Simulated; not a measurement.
# Be with Ti on a Be site: unfolded bands, part 2 of 2

Aim: the bands of Be with Ti on a Be site unfolded onto the small cell's zone, to see what the defect does to them.

DFT, PBE, plane-wave PAW, default files, scalar-relativistic.

So far. Step 2 (The host crystal): At -2.9 GPa the cell is away from the equilibrium volume of this level: left free, it would shrink.

### Step 4. Unfolding onto the small cell (continued)

Broadened DOS, unweighted empty DOS against E, zero at the Fermi level; read off at these points:

```
E (eV)  broadened DOS, unweighted empty DOS (states/eV/cell)
 -0.93                                                5.3e-5
 -0.72                                               0.00236
 -0.42                                                 0.151
 -0.23                                                 0.926
 -0.03                                                  2.85
  0.07                                                  4.01
  0.28                                                  5.81
  0.47                                                  6.74
  0.68                                                  7.21
  0.78                                                  7.17
  0.97                                                  6.22
  1.18                                                  4.68
  1.48                                                  3.50
  1.68                                                  3.98
  1.98                                                  5.29
  2.17                                                  5.64
  2.38                                                  5.86
  2.67                                                  6.51
  2.88                                                  6.73
  3.08                                                  7.26
  3.38                                                  8.47
  3.48                                                  8.54
  3.58                                                  8.36
  3.88                                                  6.95
  4.08                                                  5.92
  4.28                                                  5.32
  4.58                                                  5.49
  4.78                                                  6.11
  4.97                                                  6.55
  5.28                                                  6.72
  5.47                                                  7.25
  5.78                                                  7.96
  5.97                                                  7.83
```

Electrostatic potential energy in the ac plane at fractional y = 0.917, through the centre, with atoms of Be and Ti within 0.45 Å of it. With pseudopotentials it is smooth inside the atoms' cores, unlike the true potential.

Values in eV, 16 rows by 16 columns, each cell a mean:
```
  8   5 -11 -30 -31 -18   3   8   6   4   5   7   8   7   6   7
  8   5  -9 -27 -28 -12   3   3  -6 -12 -10   0   6   8   7   7
  8   7   2  -7  -7   1   4  -6 -22 -26 -24 -13   3   7   8   8
  8   8   7   6   6   7   3 -14 -27 -29 -28 -18   0   7   8   7
  6   6   7   8   9   8   4 -13 -26 -28 -26 -15   2   8   8   7
  5   4   5   7   8   8   6  -3 -17 -21 -16  -3   6   9   9   7
  5   4   5   7   7   8   8   5   0  -2   1   4   5   7   8   8
  7   7   7   8   8   8   8   8   8   7   5  -1  -8  -4   4   8
  8   7   7   8   9   8   8   8   9   8   1 -20 -30 -24  -3   7
  4   0   1   6   8   8   7   7   8   8  -2 -24 -32 -26  -3   6
-10 -23 -19  -2   7   8   6   6   7   7   3 -12 -20 -11   3   4
-23 -32 -28  -7   6   7   5   4   6   8   7   3   2   4   6   1
-17 -28 -21  -2   7   8   6   4   6   7   8   8   7   8   8   3
  0  -6  -2   5   7   8   7   7   7   7   8   8   7   7   8   6
  7   6   5   3   2   5   8   8   8   8   8   7   6   6   7   7
  8   7   0 -15 -19  -6   6   9   9   8   8   8   7   6   6   7
```
Columns run along a (5.8 Å; values clipped at the 3rd and 97th percentile), rows up along c (5.8 Å). Atoms in or near the plane, at fractional coordinates: Be at (0.24, 0.94), Be at (0.77, 0.41), Ti at (0.58, 0.75), Be at (0.09, 0.26).

ELF in the ac plane at fractional y = 0.917, through the centre, with atoms of Be and Ti within 0.45 Å of it. It is the smooth field of the valence electrons, not physical close to the nuclei.

Ten even steps from '0' (0.00) to '9' (0.73), each cell a mean:
```
7730027621369986
8730046324336998
8864463376753799
9998862461551589
8899851484751578
7788752266533677
6678764211246776
7788886534564466
8899987778620047
7678998888600058
4126988889731488
1004887789876897
1016876689987776
5578876788987666
7898667788998655
7873137766799866
```
Columns run along a (5.8 Å), rows up along c (5.8 Å). Atoms in or near the plane, at fractional coordinates: Be at (0.24, 0.94), Be at (0.77, 0.41), Ti at (0.58, 0.75), Be at (0.09, 0.26).

Valence density in the ac plane at fractional y = 0.917, through the centre, with atoms of Be and Ti within 0.45 Å of it. It is the smooth field of the valence electrons, not physical close to the nuclei.

Ten steps, logarithmic in the rise over the least value, from '_' (0.1 e/Å³) to '@' (9.6 e/Å³), each cell a mean:
```
..::::____..::::..::::::::::::..
..::......::::::==++==--::::::::
::::::::::::::==##%%%%++::::::::
::::::::::..::++@@@@@@**::..::::
::::::::....::++%%@@%%**::......
..::::::......--**##**--::......
....::::........::--::::::::....
....::..............::::::::....
..::::::............::..__......
::::::::::........::::..__..::::
::....::::::::::::::::....::::::
..__..::::....::::::::::::::::::
......::::......::::::::....::::
::::::::::........::::::........
..::::::::........::::::::......
..::::::....::......::::::::....
```
Columns run along a (5.8 Å), rows up along c (5.8 Å). Atoms in or near the plane, at fractional coordinates: Be at (0.24, 0.94), Be at (0.77, 0.41), Ti at (0.58, 0.75), Be at (0.09, 0.26).

Recipe: projected DOS times atomic cross section and asymmetry factor (linear light, 54.7° from the polarisation), occupied states only, Fermi edge at 20 K, a Lorentzian width of 0.05 eV growing by 0 eV per eV of binding energy, and a resolution of 0.2 eV. Curves are cut 10 eV under the photon energy, above any shell that the free atom's threshold puts out of reach, or at the lower edge of the window: 11.2 eV at 21.2 eV, 12.8 eV at 40.8 eV, 12.8 eV at 1486.7 eV, 12.8 eV at 8047.8 eV and 12.8 eV at 9251.7 eV. A star in tables and legends marks shells that hold the states left over by the projection (32.5 % of the filled ones), a stand-in for orbitals that the files don't project on. Matrix elements of the solid and inelastic losses aren't modelled, nor non-dipole terms, which matter above 3 keV.

Share of each shell in the spectrum's area (%), by photon energy:

```
 shell  21.2 eV  40.8 eV  1486.7 eV  8047.8 eV  9251.7 eV
 Be 2s     53.8     48.0       65.1       48.9       46.8
 Ti 4s      0.3      0.5       14.7       47.2       49.8
Ti 4p*      0.1      0.1        2.0        1.6        1.5
 Ti 3d     27.0     44.3       18.0        2.4        1.9
Be 2p*     18.8      7.2        0.3        0.0        0.0
```

Cross sections used, in Mb an electron:

```csv
shell,21.2 eV,40.8 eV,1486.7 eV,8047.8 eV,9251.7 eV
Be 2s,0.70,0.29,4.6e-5,2.2e-7,1.4e-7
Ti 4s,0.081,0.061,2.3e-4,4.7e-6,3.3e-6
Ti 4p*,0.049,0.013,5.3e-5,2.8e-7,1.7e-7
Ti 3d,2.5,2.0,9.2e-5,7.8e-8,4.2e-8
Be 2p*,0.45,0.080,3.4e-7,3.2e-10,1.8e-10
```

States with weight above 0.08 nearest the zero at Γ of the zone, within the window kept, -9.0 to 3.7 eV (levels that the program groups as degenerate share a row):

| E (eV) | weight, total |
| --- | --- |
| -4.74 | 0.39 |
| -3.65 | 0.56 |
| -1.39 | 0.12 |
| 0.43 | 0.48 |
| 3.29 | 0.36 |

States with weight above 0.08 nearest the zero at M of the zone, within the window kept, -9.0 to 3.7 eV (levels that the program groups as degenerate share a row):

```
E (eV)  weight, total
 -5.13           0.24
 -5.05           0.17
 -4.54           0.14
 -4.46           0.43
 -3.18           0.57
 -2.75           0.24
  0.94           0.20
  2.35           0.18
  3.24           0.18
```

States with weight above 0.08 nearest the zero at K of the zone, within the window kept, -9.0 to 3.7 eV (levels that the program groups as degenerate share a row):

```
E (eV)  weight, total
 -3.24           0.27
 -2.38           0.49
 -1.84           0.52
 -1.41           0.69
 -1.20           0.17
 -0.73           0.16
  0.12           0.21
  1.08           0.17
```

States with weight above 0.08 nearest the zero at A of the zone, within the window kept, -9.0 to 3.7 eV (levels that the program groups as degenerate share a row):

```csv
E (eV),"weight, total"
-8.98,0.75
-8.62,0.21
-7.41,0.15
```

The largest force component on a free atom is 0.022 eV/Å, so the atoms are at rest for these settings too. At the Fermi level the DOS is 6.79 states/eV a cell.

### Step 5. Results

```json
{
  "least gap of the main run, on its meshes and path": "under 0.05 eV or none",
  "weight of the stored levels near the edges (6 eV each way at most) held by levels of under half a state": "77 %, in 16.6 levels a point",
  "strongest listed peak within 13 eV of the zero, at 1486.7 eV": "4.7 eV binding, mostly Be 2s",
  "strongest listed peak within 13 eV of the zero, at 21.2 eV": "0.1 eV binding, mostly Ti 3d",
  "Ti 3d centre of the filled part": "-2.26 eV (3.9 states an atom)"
}
```

In Be with Ti on a Be site, 3 % of the unfolded weight of the stored levels near the edges (6 eV each way at most) lies in levels of weight 0.8 or more, which follow one band of the small cell, and 77 % in levels under 0.5; close or degenerate levels can share a band's weight without a visible splitting, and the cell has no clear gap on its mesh. At 21.2 eV the valence spectrum has its highest listed peaks within 10.8 eV at 0.1 eV (Ti 3d), 0.9 eV (Ti 3d), 2.1 eV (mixed, Ti 3d leading), 3.6 eV (mixed, Be 2s leading) and 4.7 eV (Be 2s). At 1486.7 eV the valence spectrum has its highest listed peaks within 12.4 eV at 3.6 eV (Be 2s), 4.7 eV (Be 2s), 5.3 eV (Be 2s), 6.0 eV (Be 2s) and 6.5 eV (Be 2s). The shell named is the one with most of the intensity, cross sections included, not always the one with most states there. Point labels of the unfolded spectra are those of the small cell's ideal zone; band tables of other cells use their own zones, and a strained cell shifts the points a little. One cell of 24 atoms and one direction of each star were sampled; over many such cells the split levels would merge into broadened bands.

Wall times in the study that this comes from, which may hold more runs than are used here (PBE, cutoff 420 eV), all on 2 threads of Arm Neoverse V1, shared host:

| run | formula | atoms | k-mesh | wall time |
| --- | --- | --- | --- | --- |
| SCF | Be | 2 | 12×12×6 | 0.43 s |
| relaxation of atoms | TiBe23 | 24 | 6×6×6 | 69 s |
| SCF, states at listed k-points and DOS | TiBe23 | 24 | 6×6×6 | 63 s |

[Logs are printed without paths, hosts, clocks, repeated set-up lines and the standing remarks that a program may print on its own settings, such as how far it seeks lower states.]

[Hosts, paths, dates, database ids (printed as entryN), source tags and the programs' standing remarks are cut or masked in the printed files.]

[Maps of the electrostatic potential energy from the program leave out the sawtooth potential of an applied field or a dipole correction, so their vacuum need not be flat; work functions include it.]
